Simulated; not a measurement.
# ZnH2SO (model structure): what the settings do to the optical spectrum, part 2 of 2

Settings are changed, step by step, from a base run on ZnH2SO (model structure). The structure is a model built here, which may or may not match a known phase.

DFT, PBE, plane-wave PAW, default files, scalar-relativistic, independent-particle optical response without local fields.

So far. Step 4 (Settings drawn wide): The static polarisability stays at 1.24 Å, the least direct gap stays at 3.30 eV, the onset stays at 3.43 eV and the strongest peak stays at 7.32 eV, at 2.9 times the base run's time. Step 5 (Line width, 0.3 eV): The static polarisability hardly moves (1.244 to 1.245 Å), the least direct gap stays at 3.30 eV, the onset goes from 3.43 to 3.50 eV and the strongest peak goes from 7.32 to 7.34 eV, at about the same cost.

### Step 6. A changed input

In this try the input is made faulty on purpose, to show what that does.

input.yaml reads:

```yaml
crystal:
  lattice:
    - [3.3802530803, -0.7836385552, 0.0]
    - [0.8913635515, 3.7432354178, 0.0]
    - [0.0, 0.0, 32.5684915521]
  atoms:
    - { symbol: Zn, position: [-0.1651681101, 0.1573493059, 0.3026406045] }
    - { symbol: S, position: [0.7904173487, 0.6515226111, 0.3437098088] }
    - { symbol: O, position: [0.3331851651, 0.1532984694, 0.2711150618] }
    - { symbol: H, position: [0.3335181656, -0.049982884, 0.2534030947] }
    - { symbol: H, position: [1.1511094308, 0.6447504976, 0.3602083239] }
  periodic: [true, true, false]
kpoints:
  mp_grid: { grid: [8, 7, 1] }
scf:
  occupations: { method: fixed }
  max_iter: 2
  convergence: { accept_max_iter: true }
hamiltonian:
  xc: pbe
  pseudopotentials: { kind: paw }
output:
  optics:
    e_range: [0, 10]
    de: 0.05
    sigma: 0.15
    nscf_kmesh: { grid: [12, 10, 1] }
    bands: { spectra_wanted_up_to: 10 }
```

Run with:

```bash
$ dft run input.yaml --threads 4 --pin off --max-ram 8192MiB --backend cpu --events-out ev --progress --plain --runs-dir out
```

Numbers of over 12 decimals in the logs are rounded to 6 here.

The program printed:

```text
Warning: scf.convergence.dr2_threshold = 1e-7 eV is looser than 1e-11 eV, the default for `output.optics` on PAW and all-electron files, and scf.convergence.accept_max_iter lets an SCF close with it unmet: empty levels that such a close leaves unsettled move lines of the spectra; remove scf.convergence.accept_max_iter, and set scf.convergence.dr2_threshold to the tightest value that every SCF of the run reaches
settings of this run that can trade accuracy for cost: scf.convergence.accept_max_iter: true. Do not mix this run's numbers with those of runs without the same settings; the input reference describes each key
Engine: dft, x86_64-unknown-linux-gnu
Pseudopotentials: kind: paw
Pseudopotential: Zn, paw, valence charge 12, recommended cutoff 420 eV (normal), Zn.paw
Pseudopotential: S, paw, valence charge 6, recommended cutoff 420 eV (normal), S.paw
Pseudopotential: O, paw, valence charge 6, recommended cutoff 420 eV (normal), O.paw
Pseudopotential: H, paw, valence charge 1, recommended cutoff 420 eV (normal), H.paw
Functional definition: PBE
  parameter kappa = 0.804
  parameter beta = 0.066725
  exchange = pbe_x(kappa = kappa, mu = beta*pi^2/3)
  correlation = pbe_c(beta = beta)
Crystal: 5 atoms, lattice volume = 434.841 Å³
Basis set: ecut = 420 eV, 8543 PW (Γ)
Bands: 18, of which v1, the nominal top of the filled ones, is band 13 counted from 1 (12 counted from 0)
Symmetry: 1 space group operations
Space group: P1 (ITA 1), of the structure as read, at distance tolerance 7.6e-5 Å
k-points: 29 of 56 (time reversal used)
Non-local potential: Zn, projectors of the file, l = 0: 2, l = 1: 2, l = 2: 3, l = 3: 1
Non-local potential: S, projectors of the file, l = 0: 2, l = 1: 2, l = 2: 2
Non-local potential: O, projectors of the file, l = 0: 2, l = 1: 2, l = 2: 1
Non-local potential: H, projectors of the file, l = 0: 2, l = 1: 1
PAW form: soft (Blöchl's): semilocal exchange-correlation on the pseudo side does not see the compensation charge
PAW one-centre angular grid: Zn, 590 points (default); XC on 64 Gauss nodes
PAW one-centre angular grid: S, 110 points (default); XC on 64 Gauss nodes
PAW one-centre angular grid: O, 110 points (default); XC on 64 Gauss nodes
PAW one-centre angular grid: H, 110 points (default); XC on 64 Gauss nodes
Initial density: superposition of atomic densities (neutral atoms: chi_scale 0, normalization atom), corrected by the library's trained network
Initial wavefunctions: pseudopotential atomic-orbital guess
Functional: x = pbe(κ = 0.804, μ = 0.219515), c = pbe(β = 0.066725)
SCF iter   1: F=—  HF=-4821.527034 eV  |F-HF|=—  |Δ(HF+E_count)|=         —  Δρ=9.84e-4  dr2=3.88e-3  ethr=1.77e-3  ⟨swp⟩=16.7  Hψ=7971  notcnv=0
preconditioner: auto → Resta (q_TF=auto, 1.706 Å⁻¹)  ε∞=1.6  [insulator: Δε(μ)=3.302 eV  Ē_g=11.749 eV  n_scr=26 (ndim 8)  ℏωp=9.1 eV  f_vac=0.815  ε∞_Penn≈1.6  vacuum switching on, ρ_ref=1.0e-2 e/Å³]
SCF iter   2: F=-4821.527602 eV  HF=-4821.526998 eV  |F-HF|=6.04e-4  |Δ(HF+E_count)|=   3.65e-5  Δρ=5.06e-4  dr2=8.04e-4  ethr=1.49e-5  ⟨swp⟩=9.5  Hψ=3799  notcnv=0
stopped at the declared iteration budget: scf.max_iter = 2 spent with dr2 = 8.0e-4 eV against the standard gate 1.0e-7 eV (scf.convergence.accept_max_iter; the run is reported unconverged — every observable carries the unconverged density's error)
SCF 1 stopped at its iteration budget after 2 iterations (unconverged): F = -4821.527602 eV  dr2 = 8.04e-4
  greatest PAW one-centre occupation: 0.987 electrons in one spin orbital (limit 2), on the Zn atom at site 0 (counted from 0), in its partial waves of l = 2
NSCF: frozen V_eff on 62 k-points
NSCF: frozen V_eff on 1 k-points
[...]
output.optics: what the bands over the 43 summed would add to eps1, eps2 and the energy-loss function is held between a lower and an upper bound (10 Lanczos steps). eps1, eps2 and their loss function (loss_summed_bands) are given on every row as the summed bands alone make them. Along an axis, on a row where the two bounds hold the loss function to about 1 % of the greater of itself and 0.5 % of |1/eps|, its cell (loss_completed) is given, with the completed eps1 and eps2 that it is formed of (a cell that is left empty reads nan in the table and null in the record). The two bounds hold it so along every axis on all 201 rows up to 10.000 eV. [rest of the remark cut]
SCF stopped at the declared iteration budget after 2 iterations (unconverged)
Free energy (F): -4821.527602 eV
Harris-Foulkes:  -4821.526998 eV  (|F-HF|=6.04e-4)
Internal energy: -4821.527602 eV  (E = F + TS)
E sigma→0 (E₀):  -4821.527602 eV
Fermi energy:    -6.015398 eV
--- Per-component energies (eV) ---
  E_band       = -296.490309
  E_kinetic    = 438.772357
  E_local      = -34532.370021  (includes V_loc(G=0)·N_el)
  E_nonlocal   = 696.985295
  E_hartree    = 16899.000998
  E_xc         = -324.165764
  E_vxc        = -254.172629  (∫ρ·V_xc dr)
  E_paw        = -2590.150923  (= ΣΔE_a)
  E_vpaw       = -443.544948  (= ΣTr[D̂ρ^β])
  E_aug_tail   = -0.000274  (compensation charges beyond the density's cutoff)
  E_ewald      = 14590.400730
  E_smearing   = -0.000000  (= −TS)
  E_closure    = -0.000000  (closes the sum)
  Σ components = -4821.527602   (vs F -4821.527602, Δ=0.00e0)
--- Band table (eV; the first three rows and the last of 29) ---
  k-point 0: bands = [... 9 lower, -7.6205, -7.1285, -6.3392, -6.0374, -2.7331, -1.2316, -0.9022, -0.4064, ... 1 higher]
  k-point 1: bands = [... 9 lower, -7.6984, -7.2468, -6.6252, -6.1058, -2.4142, -0.8757, -0.5843, -0.1462, ... 1 higher]
  k-point 2: bands = [... 9 lower, -8.1634, -7.3359, -6.8848, -6.1027, -1.8308, -0.7557, 0.1606, 0.3888, ... 1 higher]
  k-point 28: bands = [... 9 lower, -9.9372, -7.7158, -7.5060, -6.8525, -0.4423, 0.4812, 0.9760, 1.3518, ... 1 higher]
  the weakly bound empty levels are not read free of the cell's end (unsolved_band_table)
settings of this run that can trade accuracy for cost: scf.convergence.accept_max_iter: true. Do not mix this run's numbers with those of runs without the same settings; the input reference describes each key
```

Run time: 47 s. Hardware: 4 threads of Intel Xeon Platinum 8488C (Sapphire Rapids), shared host; peak memory 1.8 GiB.

The run stopped without converging, so none of its numbers is a property of the system.

The fault put into the input: a ground state stopped after two or three iterations (scf.convergence = {"accept_max_iter": true}).

The base run's input doesn't have this fault.

### Step 7. Scissors of 1 eV

A scissors shift moves all empty bands up rigidly, as a cheap stand-in for the quasiparticle correction.

input.yaml: that of step 6 with these lines changed.

```diff
@@ -16,4 +16,2 @@
   occupations: { method: fixed }
-  max_iter: 2
-  convergence: { accept_max_iter: true }
 hamiltonian:
@@ -26,2 +24,3 @@
     sigma: 0.15
+    scissors: 1.0
     nscf_kmesh: { grid: [12, 10, 1] }
```

The program printed:

```text
[...]
Crystal: 5 atoms, lattice volume = 434.841 Å³
Basis set: ecut = 420 eV, 8543 PW (Γ)
Bands: 18, of which v1, the nominal top of the filled ones, is band 13 counted from 1 (12 counted from 0)
[...]
k-points: 29 of 56 (time reversal used)
[...]
SCF 1 converged in 11 iterations: F = -4821.527785 eV  dr2 = 3.02e-12
[...]
SCF converged after 11 iterations
Free energy (F): -4821.527785 eV
[...]
Fermi energy:    -6.002965 eV
[...]
(head of the table of spectra)
# eps_inf(xx yy zz) = 1.423585 1.423306 1.339207
# eps_inf_bands = all
# eps_inf_summed_bands(xx yy zz) = 1.392162 1.389087 1.302618
# eps_inf_completed(xx yy zz) = 1.423585 1.423306 1.339207
# k_sum = mesh_cells
# eps2_relative_error = 0.0009
# eps_inf_relative_error = 0.0063
# f_sum_n_eff(xx yy zz) = 9.622977 9.404052 9.102190 of n_electrons = 26.000000
# f_sum_n_eff_momentum_only(xx yy zz) = 11.004022 10.362570 10.110379
# n_bands = 37
# n_bands_set_by = photon_energy
# valid_up_to_ev = 12.973501
# evaluated_top_ev = 35.050000
# all_electron_strengths = true
# band_completion = completed
# lanczos_steps = 10
# wanted_up_to_ev = 10.000000
# change_inside_cells = 0.0008 (estimated)
```

Run time: 46 s. Hardware: 4 threads; peak memory 1.7 GiB; 3 min of CPU time.

Read-outs, printed or worked out from the files:

| Property | Result |
| --- | --- |
| static polarisability along x | 1.098 Å |
| onset (0.5 % absorbance, or the direct gap if higher) | 4.355 eV |
| strongest absorbance peak | 6.474 eV |
| peak absorbance | 12.17 % |
| least direct gap on the mesh | 4.296 eV |
| bands summed | 37 |
| spectra valid up to | 12.97 eV |
| program's estimate of the k-sum error in Im epsilon | 0.09 % |
| electrons in the f-sum | 9.623 |

The runs together, line E ∥ x. Absorbance of the free sheet, E ∥ x against photon energy; read off at these points:

```
photon energy (eV)  base run (%)  scissors of 1 eV (%)
             2.750             0                     0
             3.000       0.00130                     0
             3.250         0.176                     0
             3.500         0.568                     0
             3.750         0.703                     0
             4.000         0.655               0.00174
             4.250         0.715                 0.230
             4.500          1.41                 0.729
             4.750          1.62                 0.889
             5.000          2.33                 0.817
             5.250          6.27                 0.882
             5.500          10.4                  1.72
             5.750          8.24                  1.95
             6.000          7.64                  2.79
             6.250          7.08                  7.37
             6.450          6.65                  12.1
             6.500          6.27                  12.1
             6.750          6.03                  9.52
             7.000          7.25                  8.80
             7.250          10.3                  8.11
             7.300          10.5                  8.17
             7.500          9.19                  7.17
             7.750          7.28                  6.86
             7.900          8.65                  7.60
             8.000          8.36                  8.19
             8.250          7.92                  11.5
             8.300          7.99                  11.8
             8.500          7.90                  10.3
             8.750          7.24                  8.14
             9.000          7.15                  9.30
             9.250          6.80                  8.79
             9.500          7.09                  8.74
             9.750          7.75                  8.00
            10.000          8.09                  7.88
```

The static polarisability goes from 1.24 to 1.10 Å, the least direct gap goes from 3.30 to 4.30 eV, the onset goes from 3.43 to 4.36 eV and the strongest peak, at 7.32 eV before, now lies at 6.47 eV, at about the same cost.

### Step 8. Functional LDA

The cell stays as it is, so only the potential changes with the functional.

This step: DFT, LDA, plane-wave PAW, default files, scalar-relativistic, independent-particle optical response without local fields.

input.yaml: that of step 7 with these lines changed.

```diff
@@ -17,3 +17,3 @@
 hamiltonian:
-  xc: pbe
+  xc: lda
   pseudopotentials: { kind: paw }
@@ -24,3 +24,2 @@
     sigma: 0.15
-    scissors: 1.0
     nscf_kmesh: { grid: [12, 10, 1] }
```

The program printed:

```text
[...]
Crystal: 5 atoms, lattice volume = 434.841 Å³
Basis set: ecut = 420 eV, 8543 PW (Γ)
Bands: 18, of which v1, the nominal top of the filled ones, is band 13 counted from 1 (12 counted from 0)
[...]
k-points: 29 of 56 (time reversal used)
[...]
SCF 1 converged in 11 iterations: F = -4703.221088 eV  dr2 = 4.21e-12
[...]
SCF converged after 11 iterations
Free energy (F): -4703.221088 eV
[...]
Fermi energy:    -6.200929 eV
[...]
(head of the table of spectra)
# eps_inf(xx yy zz) = 1.506600 1.511520 1.393376
# eps_inf_bands = all
# eps_inf_summed_bands(xx yy zz) = 1.478870 1.482020 1.363172
# eps_inf_completed(xx yy zz) = 1.506600 1.511520 1.393376
# k_sum = mesh_cells
# eps2_relative_error = 0.0008
# eps_inf_relative_error = 0.0052
# f_sum_n_eff(xx yy zz) = 10.123465 9.998207 9.839371 of n_electrons = 26.000000
# f_sum_n_eff_momentum_only(xx yy zz) = 11.542196 11.067384 10.955282
# n_bands = 42
# n_bands_set_by = photon_energy
# valid_up_to_ev = 13.743151
# evaluated_top_ev = 35.100000
# all_electron_strengths = true
# band_completion = completed
# lanczos_steps = 10
# wanted_up_to_ev = 10.000000
# change_inside_cells = 0.0008 (estimated)
```

Elapsed: 49 s, on 4 threads; peak memory 1.8 GiB; 3.2 min of CPU time.

Read-outs, printed or worked out from the files:

```
static polarisability along x                         : 1.313 Å
onset (0.5 % absorbance, or the direct gap if higher) : 3.254 eV
strongest absorbance peak                             : 5.367 eV
peak absorbance                                       : 11.12 %
least direct gap on the mesh                          : 3.161 eV
bands summed                                          : 42
spectra valid up to                                   : 13.74 eV
program's estimate of the k-sum error in Im epsilon   : 0.08 %
electrons in the f-sum                                : 10.12
```

The runs together, line E ∥ x. Table of absorbance of the free sheet, E ∥ x by photon energy; read off at these points:

```
photon energy (eV)  base run (%)  functional LDA (%)
             2.750             0              2.9e-5
             3.000       0.00130              0.0375
             3.250         0.176               0.494
             3.500         0.568               0.752
             3.750         0.703               0.750
             4.000         0.655               0.703
             4.250         0.715               0.980
             4.500          1.41                1.55
             4.750          1.62                1.76
             5.000          2.33                3.20
             5.250          6.27                9.53
             5.350          8.88                11.1
             5.500          10.4                9.83
             5.750          8.24                8.66
             6.000          7.64                7.74
             6.250          7.08                7.25
             6.500          6.27                5.34
             6.750          6.03                6.88
             7.000          7.25                10.3
             7.100          8.37                10.9
             7.250          10.3                10.2
             7.300          10.5                9.82
             7.500          9.19                7.86
             7.750          7.28                8.99
             7.900          8.65                8.43
             8.000          8.36                7.92
             8.250          7.92                7.94
             8.500          7.90                7.45
             8.750          7.24                6.81
             9.000          7.15                6.99
             9.250          6.80                6.96
             9.500          7.09                6.84
             9.750          7.75                8.15
            10.000          8.09                8.08
```

The static polarisability goes from 1.24 to 1.31 Å, the least direct gap goes from 3.30 to 3.16 eV, the onset goes from 3.43 to 3.25 eV and the strongest peak, at 7.32 eV before, now lies at 5.37 eV (another peak of like height takes the lead), at about the same cost.

### Step 9. The ladder

Missteps, static runs and runs along another axis are left out of this table.

Times are for 4 threads of Intel Xeon Platinum 8488C (Sapphire Rapids), shared host. The series side by side:

```
no.                  run  static polarisability along x (Å)  least direct gap on the mesh (eV)  onset (0.5 % absorbance, or the direct gap if higher) (eV)  strongest absorbance peak (eV)     time  memory (GiB)
  1             spectrum                              1.244                              3.296                                                       3.432                           7.323     51 s           1.8
  2  settings drawn wide                              1.244                              3.297                                                       3.432                           7.324  2.4 min           3.5
  3   line width, 0.3 eV                              1.245                              3.296                                                       3.496                           7.339     52 s           1.8
  4     scissors of 1 eV                              1.098                              4.296                                                       4.355                           6.474     46 s           1.7
  5       functional LDA                              1.313                              3.161                                                       3.254                           5.367     49 s           1.8
```

### Step 10. Summary of results

| Property | Result |
| --- | --- |
| static polarisability along x | 1.24 Å |
| onset (0.5 % absorbance, or the direct gap if higher) | 3.43 eV |
| strongest absorbance peak | 7.32 eV |
| peak absorbance | 10.6 % |

In words: The static polarisability, missteps apart, moves most in “scissors of 1 eV” (-12 %) and “functional LDA” (+6 %). It changes by under 1 % in “line width, 0.3 eV” and “settings drawn wide”. In the base run the highest peak of the absorbance is 10.6 % of normally incident light, at 7.32 eV (E ∥ x, up to 10 eV). Across the runs of step 9 the static polarisability along x runs from 1.10 Å (scissors of 1 eV) to 1.31 Å (functional LDA), while the wall time spans a factor of 3.2. Excitons and phonon-assisted transitions are missing, and so are local fields; PBE gaps are as a rule too small, which pulls the onset down and the polarisability up. In the base run ε includes the program's bounded estimate of what the bands above those summed add. In the base run the cell is 32.6 Å high, and the in-plane polarisability is (ε − 1) times that height over 4π; a run in another cell uses its own height.

[Logs are printed without paths, hosts, clocks, repeated set-up lines and the standing remarks that a program may print on its own settings, such as how far it seeks lower states.]

[Hosts, paths, dates, database ids (printed as entryN), source tags and the programs' standing remarks are cut or masked in the printed files.]
